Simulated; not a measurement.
# Basis-set extrapolation of the G₀W₀ gap and band edges of rutile SnO₂ from two small runs

## What is wanted

Rutile SnO₂ is used as a transparent contact. Its gap, and the position of each band edge for alignment with a neighbouring layer, can be computed with G₀W₀ on PBE, but both depend on how many empty bands are summed. The question is whether two cheap runs can predict a third, larger one and the complete basis, for the gap and for each edge separately.

Both edges lie at Γ. The direct transition between them is dipole-forbidden, so strong optical absorption starts above this gap.

## Why the error should fall as 1/N

An electron that takes up a large momentum $\hbar G$ recoils almost freely, with energy $\hbar\omega_G=\hbar^2G^2/2m$. The sum rule for the response then fixes the inverse dielectric function:

$$\varepsilon^{-1}(G,\omega)-1\simeq\frac{\omega_p^2}{\omega^2-\omega_G^2},\qquad \omega_p^2=\frac{ne^2}{\varepsilon_0 m}.$$

At $\omega=0$ this gives $1-1/\varepsilon=\omega_p^2/\omega_G^2\propto G^{-4}$. Multiplied by $v=e^2/\varepsilon_0G^2$, the screened part of $W$ falls as $G^{-6}$.

In the Coulomb-hole term the electron goes virtually to an empty state of energy $\hbar\omega_G$ and excites the medium by another $\hbar\omega_G$. The excitation has weight $\omega_p^2/2\omega_G$. With the energy of the starting level neglected against $2\hbar\omega_G$, each $G$ contributes

$$v(G)\,\frac{\omega_p^2}{2\omega_G}\,\frac{1}{-2\omega_G}=-\frac{e^2}{\varepsilon_0G^2}\,\frac{m^2\omega_p^2}{\hbar^2G^4}.$$

Filled intermediate states are dropped, because products of two filled orbitals have little weight at large $G$. The part lost beyond a cutoff $G_c$ is

$$\delta\Sigma=-\frac{e^2m^2\omega_p^2}{2\pi^2\varepsilon_0\hbar^2}\int_{G_c}^{\infty}\frac{G^2\,dG}{G^6}=-\frac{me^4}{6\pi^2\varepsilon_0^2\hbar^2}\,\frac{n}{G_c^3}.$$

The factor $me^4/\varepsilon_0^2\hbar^2$ is an energy and $n/G_c^3$ a pure number, as they should be.

High empty states are free-electron-like, so a cell of volume $V$ has

$$N\simeq\frac{V}{(2\pi)^3}\,\frac{4\pi}{3}G_c^3=\frac{VG_c^3}{6\pi^2}\propto V E_c^{3/2}$$

bands below the cutoff energy $E_c$. The process has a range of only about $1/G$, so $n$ becomes the density where state $i$ sits, $\bar n_i=\int|\psi_i|^2\,n\,d^3r$. Because the self-energy itself depends on energy, the level moves by $Z_i\,\delta\Sigma$, where $Z_i<1$ is the quasiparticle weight. Hence

$$E_i(N)=E_{i,\infty}+\frac{b_i}{N},\qquad b_i=Z_i\,\frac{me^4}{36\pi^4\varepsilon_0^2\hbar^2}\,V\bar n_i>0.$$

A finite basis therefore leaves every level too high, and most of all the levels in dense regions. The valence top, made of localised O 2p states, should sink further than the more spread-out conduction edge, and the gap should open slightly. The same momentum limits the bands and the screening, so both must be raised together; more bands at a fixed screening cutoff lead to a false plateau.

| quantity | symbol | value | unit | origin |
| --- | --- | --- | --- | --- |
| origin of the cell | $\text{cell}$ | measured (diffraction) | – | structure |
| k-point mesh of the calculation | $\mathbf{k}$ | 4×4×6 | – | setting of the run |
| bands in the sums, run 1 | $N_1$ | 119 | – | computed [1] |
| cutoff of the screening, run 1 | $E^\chi_1$ | 69.0 | eV | computed [1] |
| bands in the sums, run 2 | $N_2$ | 289 | – | computed [1] |
| cutoff of the screening, run 2 | $E^\chi_2$ | 138 | eV | computed [1] |
| bands in the sums, run 3 | $N_3$ | 592 | – | computed [1] |
| cutoff of the screening, run 3 | $E^\chi_3$ | 230 | eV | computed [1] |
| quasiparticle gap on the mesh, run 1 | $E_{g,1}$ | 2.744 | eV | computed [1] |
| shift of the valence-band top (quasiparticle less Kohn-Sham), run 1 | $\Delta_{v,1}$ | −0.511 | eV | computed [1] |
| quasiparticle gap on the mesh, run 2 | $E_{g,2}$ | 2.808 | eV | computed [1] |
| shift of the valence-band top (quasiparticle less Kohn-Sham), run 2 | $\Delta_{v,2}$ | −0.815 | eV | computed [1] |
| band edges on the mesh: valence top, conduction bottom (fractional k) | $\mathbf{k}_v, \mathbf{k}_c$ | (0, 0, 0), (0, 0, 0) | – | computed [1] |
| filled bands | $N_v$ | 26 | – | computed [1] |
| Kohn-Sham gap on the mesh | $E_g^{KS}$ | 1.283 | eV | computed [1] |

[1] Computed: unnamed code, G0W0 on PBE, plane waves, PAW.

## Working: the gap

Two runs fix the coefficient and the limit:

$$b=\frac{E_{g,1}-E_{g,2}}{1/N_1-1/N_2}=\frac{2.744-2.808}{1/119-1/289}=\frac{-0.06400}{0.004943}=-12.9\ \text{eV}$$

$$E_{g,\infty}=E_{g,2}-\frac{b}{N_2}=2.808+\frac{12.9}{289}=2.853\ \text{eV}$$

For run 3,

$$E_{g,3}=2.853-\frac{12.9}{592}=2.831\ \text{eV},$$

a change of $\delta_{23}=2.831-2.808=0.023$ eV from run 2. To come within 0.02 eV of the limit would take $N=|b|/0.02\approx640$ bands, cut to two figures.

The screening cutoff can serve as the variable instead, through $E_c^{-3/2}$:

$$E_{g,3}^{(E)}=2.808+(-0.06400)\,\frac{230^{-3/2}-138^{-3/2}}{69.0^{-3/2}-138^{-3/2}}$$

$$=2.808+\frac{(-0.06400)(-3.302\times10^{-4})}{0.001128}=2.827\ \text{eV}$$

## Working: the two edges

For the valence top,

$$b_v=\frac{-0.511+0.815}{0.004943}=\frac{0.3040}{0.004943}=61.5\ \text{eV}$$

$$\Delta_{v,3}=-0.815+61.5\left(\frac1{592}-\frac1{289}\right)=-0.815-61.5\times0.001771=-0.9239\ \text{eV}$$

$$\Delta_{v,\infty}=-0.815-\frac{61.5}{289}=-1.028\ \text{eV}$$

The conduction edge, measured from the Kohn–Sham valence top, is $C=E_g+\Delta_v$. On this scale the Kohn–Sham conduction edge lies at 1.283 eV.

- Run 2: $C_2=2.808-0.815=1.993$ eV
- Run 3, predicted: $C_3=2.831-0.9239=1.907$ eV
- Complete basis: $C_\infty=2.853-1.028=1.825$ eV

Its coefficient is $b_c=-12.9+61.5=48.6$ eV, positive and smaller than $b_v$, as the derivation requires.

| step | symbol | value | unit |
| --- | --- | --- | --- |
| coefficient of 1/N for the gap | $b$ | −12.9 | eV |
| gap in the complete basis | $E_{g,\infty}$ | 2.853 | eV |
| predicted gap of run 3 | $E_{g,3}$ | 2.831 | eV |
| coefficient for the valence edge | $b_v$ | 61.5 | eV |
| predicted valence shift of run 3 | $\Delta_{v,3}$ | −0.9239 | eV |
| valence shift in the complete basis | $\Delta_{v,\infty}$ | −1.028 | eV |
| predicted gap of run 3 with the cutoff as the variable | $E_{g,3}^{(E)}$ | 2.827 | eV |
| predicted change from run 2 to run 3 | $\delta_{23}$ | 0.023 | eV |
| bands needed to bring the gap within 0.02 eV of the limit | $N_{0.02}$ | 640 | – |

| quantity | this estimate | held against | unit | estimate less reference |
| --- | --- | --- | --- | --- |
| gap of run 3, 1/N law | 2.831 | 2.844 (a) | eV | −0.013 |
| gap of run 3, cutoff law | 2.827 | 2.844 (a) | eV | −0.017 |
| change from run 2 to run 3 | 0.023 | 0.036 (a) | eV | −0.0130 |
| valence shift of run 3 | −0.9239 | −1.048 (a) | eV | +0.124 |

(a) Full calculation, as in [1].

## What the third run shows

The reference is a larger run at the same level of theory, so it tests the extrapolation alone. The predicted gap is 0.013 eV too small, about a third of the change that took place.

The edges do much worse. The valence top is predicted 0.124 eV too high. The conduction edge of run 3 lies at $2.844-1.048\approx1.8$ eV, and its prediction is about 0.11 eV too high. The good value for the gap rests on the cancellation of these two errors. Run 3 has in fact already passed the supposed complete-basis limits of both edges.

The filled bands counted in $N$ are not the cause. Once the 26 filled bands are taken off, the numbers of empty bands in the three runs grow as $E_c^{3/2}$, because they were chosen so. By construction, the cutoff formula is thus the $1/N$ law with the offset removed, and it misses the gap by slightly more, 0.017 eV.

The two small runs lie short of the asymptotic range: from run 2 to run 3 the valence top moved more than twice as far as predicted. The full calculation shows that, over the momenta which the two small runs cover, $1-1/\varepsilon$ falls more slowly than the $G^{-4}$ assumed in the derivation, and reaches that power only beyond the cutoff of run 2. This is a minor part of the miss, however. The product $(1-1/\varepsilon)G^4$, which the derivation takes as constant, is only about a fifth larger between the cutoffs of runs 2 and 3 than between those of runs 1 and 2, while the coefficient of the valence top more than doubles.

## The number to use, and its doubt

Run 3 has about twice the bands of run 2. Under the $1/N$ law the complete basis therefore lies about as far beyond run 3 as run 3 lies beyond run 2. This gives better limits than the two small runs:

- **Gap:** about 0.036 eV above the 2.844 eV of run 3, so roughly 2.9 eV, uncertain by a few hundredths of an eV. Run 3 is then still 0.036 eV short of the limit, so the 640 bands estimated from the two small runs are too few to come within 0.02 eV.
- **Valence top:** shifted by roughly −1.3 eV, uncertain by at least 0.1 eV.
- **Conduction edge:** roughly 1.6 eV above the Kohn–Sham valence top, with a similar doubt.

If the coefficients are still growing, both edges will end lower still. The gap is fit for use as the converged value of this method; the edges are not yet fit for a band alignment. These limits belong to the potentials and k-point mesh used, whose own errors come on top.

The next step is a fourth run with twice the empty bands and a screening cutoff about 1.6 times higher, which still lies below the wave-function cutoff of 420 eV. If the edges then move a little less than half as far as they did from run 2 to run 3, they follow the $1/N$ law over this range.

## A neighbouring quantity

The same law applies to the depth of the Sn 4d levels below the valence top. These states sit in a denser region than O 2p, so they should sink faster as the basis grows, and their computed binding energy should increase. Following it through the same series of runs would test whether the sampled density really sets the coefficient.

Measured cost of this study's runs, whether or not they are used above (G0W0, PBE, SnO2, 6 atoms, k-mesh 4×4×6, cutoff 420 eV, contour deformation), all on 1 × NVIDIA H100 80GB HBM3 (shared by up to 6 runs) with 3 threads of AMD EPYC 7R13 (Zen 3), shared host:

| empty bands | screening cutoff | wall time |
| --- | --- | --- |
| 566 | 230 eV | 48 s |
| 93 | 69 eV | 23 s |
| 263 | 138 eV | 44 s |

[Starting structures of one or more of these runs were taken from the Crystallography Open Database.]
